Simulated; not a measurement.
# Optical spectrum of NiH2S2 (model structure), level by level, part 2 of 2

Aim: to see which settings the spectrum of NiH2S2 (model structure) depends on, and what each costs. The structure is a model built here, which may or may not match a known phase.

DFT, PBE+U, plane-wave PAW, default files, scalar-relativistic, independent-particle optical response without local fields.

So far. Step 4 (Functional LDA): The static polarisability goes from 2.07 to 2.39 Å, the least direct gap goes from 2.73 to 2.29 eV, the onset goes from 2.73 to 2.29 eV and the strongest peak goes from 6.91 to 6.73 eV, at about the same cost. Step 6 (Scissors of 1.5 eV): The static polarisability goes from 2.07 to 1.66 Å, the least direct gap goes from 2.73 to 4.23 eV, the onset goes from 2.73 to 4.23 eV and the strongest peak goes from 6.91 to 8.41 eV, in 80 % of the base run's time.

## Step 7: Functional PBEsol (continued)

Level of this step: DFT, PBEsol+U, plane-wave PAW, default files, scalar-relativistic, independent-particle optical response without local fields.

The runs together. Table of absorbance of the free sheet by photon energy; read off at these points:

| photon energy (eV) | base run (%) | functional PBEsol (%) |
| --- | --- | --- |
| 2.250 | 0 | 2.1e-5 |
| 2.500 | 0.00286 | 0.782 |
| 2.750 | 2.21 | 2.58 |
| 3.000 | 2.82 | 2.82 |
| 3.250 | 3.08 | 2.94 |
| 3.500 | 3.40 | 3.74 |
| 3.750 | 4.68 | 6.29 |
| 4.000 | 5.84 | 7.57 |
| 4.250 | 6.35 | 8.62 |
| 4.500 | 7.59 | 4.68 |
| 4.750 | 3.58 | 3.46 |
| 5.000 | 2.55 | 1.96 |
| 5.250 | 1.55 | 1.47 |
| 5.500 | 1.62 | 1.86 |
| 5.750 | 2.91 | 3.43 |
| 6.000 | 5.70 | 6.75 |
| 6.250 | 10.4 | 12.6 |
| 6.400 | 13.5 | 13.4 |
| 6.500 | 13.0 | 12.6 |
| 6.750 | 13.4 | 15.9 |
| 6.800 | 14.9 | 16.6 |
| 6.900 | 17.2 | 15.9 |
| 7.000 | 15.6 | 13.7 |
| 7.250 | 11.7 | 11.4 |
| 7.500 | 10.4 | 10.3 |
| 7.750 | 9.87 | 9.72 |
| 8.000 | 9.98 | 9.92 |
| 8.250 | 11.0 | 10.8 |
| 8.450 | 12.0 | 11.8 |
| 8.500 | 11.9 | 11.6 |
| 8.750 | 11.2 | 11.5 |
| 9.000 | 10.5 | 10.6 |
| 9.250 | 10.8 | 10.6 |
| 9.500 | 10.5 | 10.1 |
| 9.750 | 9.79 | 10.1 |
| 10.000 | 10.9 | 10.9 |
| 10.050 | 11.2 | 10.7 |
| 10.250 | 9.47 | 10.3 |
| 10.400 | 10.9 | 10.5 |
| 10.500 | 10.4 | 9.75 |
| 10.750 | 8.61 | 8.70 |
| 11.000 | 8.64 | 8.94 |
| 11.250 | 8.30 | 8.37 |
| 11.500 | 8.67 | 7.98 |
| 11.750 | 7.10 | 7.02 |
| 12.000 | 6.83 | 7.16 |

The static polarisability goes from 2.07 to 2.19 Å, the least direct gap goes from 2.73 to 2.56 eV, the onset goes from 2.73 to 2.56 eV and the strongest peak goes from 6.91 to 6.82 eV, at about the same cost.

## Step 8: Line width, 0.03 eV

The broadening is typed; it stands in for lifetimes and for the finite mesh, and it sets peak heights.

This step: DFT, PBE+U, plane-wave PAW, default files, scalar-relativistic, independent-particle optical response without local fields.

File input.yaml:

```yaml
crystal:
  lattice:
    - [3.7843731441, 0.0022877578, 0.0]
    - [1.8902061573, 3.277901686, 0.0]
    - [0.0, 0.0, 33.5161963848]
  atoms:
    - { symbol: Ni, position: [0.6686528248, 0.6656775487, 0.2980543454], spin: 1.0 }
    - { symbol: S, position: [0.0019221809, -0.0008904431, 0.2632983336] }
    - { symbol: S, position: [0.3353101474, 0.3323126031, 0.3328106892] }
    - { symbol: H, position: [0.0014791383, 0.999907541, 0.2229093198] }
    - { symbol: H, position: [0.3353395785, 0.3318990303, 0.3731997259] }
  periodic: [true, true, false]
magnetization:
  spin_polarized: true
kpoints:
  mp_grid: { grid: [8, 8, 1] }
scf:
  occupations: { method: gaussian, width: 0.02 }
hamiltonian:
  xc: pbe
  pseudopotentials: { kind: paw }
  hubbard: [{ species: Ni, l: d, u_eff: 6.2 }]
output:
  optics:
    e_range: [0, 12]
    de: 0.05
    sigma: 0.03
    nscf_kmesh: { grid: [12, 12, 1] }
    bands: { spectra_wanted_up_to: 12 }
```

On the command line:

```console
> dft run input.yaml --threads 4 --pin off --max-ram 8192MiB --backend cpu --events-out ev --progress --plain --runs-dir out
```

Numbers of over 12 decimals in the logs are rounded to 6 here.

Log:

```text
[...]
Crystal: 5 atoms, lattice volume = 415.617 Å³
Basis set: ecut = 420 eV, 8165 PW (Γ)
Bands: 22, of which v1, the nominal top of the filled ones, is band 16 counted from 1 (15 counted from 0)
[...]
k-points: 34 of 64 (time reversal used)
[...]
SCF 1 converged in 29 iterations: F = -7674.448428 eV  dr2 = 4.38e-12
[...]
SCF converged after 29 iterations
Magnetization: 2.0000 μB (17.0000 up, 15.0000 down)
[...]
Free energy (F): -7674.448428 eV
[...]
Fermi energy:    -3.260671 eV
[...]
(head of the table of spectra)
# eps_inf(xx yy zz) = 1.775228 1.775469 1.696315
# eps_inf_bands = all
# eps_inf_summed_bands(xx yy zz) = 1.760760 1.761004 1.683593
# eps_inf_completed(xx yy zz) = 1.775228 1.775469 1.696315
# k_sum = mesh_cells
# eps2_relative_error = 0.0007
# eps_inf_relative_error = 0.0043
# f_sum_n_eff(xx yy zz) = 15.154265 15.154063 15.735752 of n_electrons = 32.000000
# f_sum_n_eff_momentum_only(xx yy zz) = 16.321917 16.322509 17.362893
# n_bands = 68
# n_bands_set_by = photon_energy
# valid_up_to_ev = 16.391546
# evaluated_top_ev = 123.850000
# all_electron_strengths = true
# band_completion = completed
# lanczos_steps = 8
# wanted_up_to_ev = 12.000000
# change_inside_cells = 0.0004 (estimated)
```

Run time: 4.3 min. Hardware: 4 threads of Intel Xeon Platinum 8488C (Sapphire Rapids), shared host; peak memory 3.9 GiB; 14 min of CPU time.

This step gave:

| Quantity | Value |
| --- | --- |
| absolute magnetization | 2.063 μB |
| site moments | 1.599, 0.03504, 0.03504, 0.003680, 0.003680 μB |
| static polarisability along x | 2.068 Å |
| onset (0.5 % absorbance, or the direct gap if higher) | 2.728 eV |
| strongest absorbance peak | 6.895 eV |
| peak absorbance | 18.99 % |
| least direct gap on the mesh | 2.728 eV |
| bands summed | 68 |
| spectra valid up to | 16.39 eV |
| program's estimate of the k-sum error in Im epsilon | 0.07 % |
| electrons in the f-sum | 15.15 |

The static polarisability stays at 2.07 Å, the least direct gap stays at 2.73 eV, the onset stays at 2.73 eV and the strongest peak hardly moves (6.908 to 6.895 eV), at about the same cost.

## Step 9: Runs side by side

Missteps, static runs and runs along another axis are left out of this table.

Times are for 4 threads of Intel Xeon Platinum 8488C (Sapphire Rapids), shared host. Results by setting:

| no. | run | static polarisability along x (Å) | onset (0.5 % absorbance, or the direct gap if higher) (eV) | strongest absorbance peak (eV) | time | memory (GiB) |
| --- | --- | --- | --- | --- | --- | --- |
| 1 | spectrum | 2.068 | 2.728 | 6.908 | 4.3 min | 3.9 |
| 2 | functional LDA | 2.387 | 2.286 | 6.726 | 4.3 min | 4.0 |
| 3 | scissors of 1.5 eV | 1.656 | 4.228 | 8.407 | 3.4 min | 3.8 |
| 4 | functional PBEsol | 2.186 | 2.564 | 6.818 | 4.2 min | 4.0 |
| 5 | line width, 0.03 eV | 2.068 | 2.728 | 6.895 | 4.3 min | 3.9 |

## Step 10: What came out

* static polarisability along x: 2.07 Å
* onset (0.5 % absorbance, or the direct gap if higher): 2.73 eV
* strongest absorbance peak: 6.91 eV
* peak absorbance: 17.2 %

What this shows: The static polarisability, missteps apart, moves most in “scissors of 1.5 eV” (-20 %), “functional LDA” (+15 %) and “functional PBEsol” (+6 %). It changes by under 1 % in “line width, 0.03 eV”. Lines 0.1 eV wide carry a tail of absorption under the direct gap, past the threshold already at 2.64 eV. Across the runs of step 9 the static polarisability along x runs from 1.66 Å (scissors of 1.5 eV) to 2.39 Å (functional LDA). Excitons and phonon-assisted transitions are missing, and so are local fields. In the base run ε includes the program's bounded estimate of what the bands above those summed add. The magnetic state comes from one start and need not be the lowest. In the base run the cell is 33.5 Å high, and the in-plane polarisability is (ε − 1) times that height over 4π; a run in another cell uses its own height.

[Logs are printed without paths, hosts, clocks, repeated set-up lines and the standing remarks that a program may print on its own settings, such as how far it seeks lower states.]

[Hosts, paths, dates, database ids (printed as entryN), source tags and the programs' standing remarks are cut or masked in the printed files.]
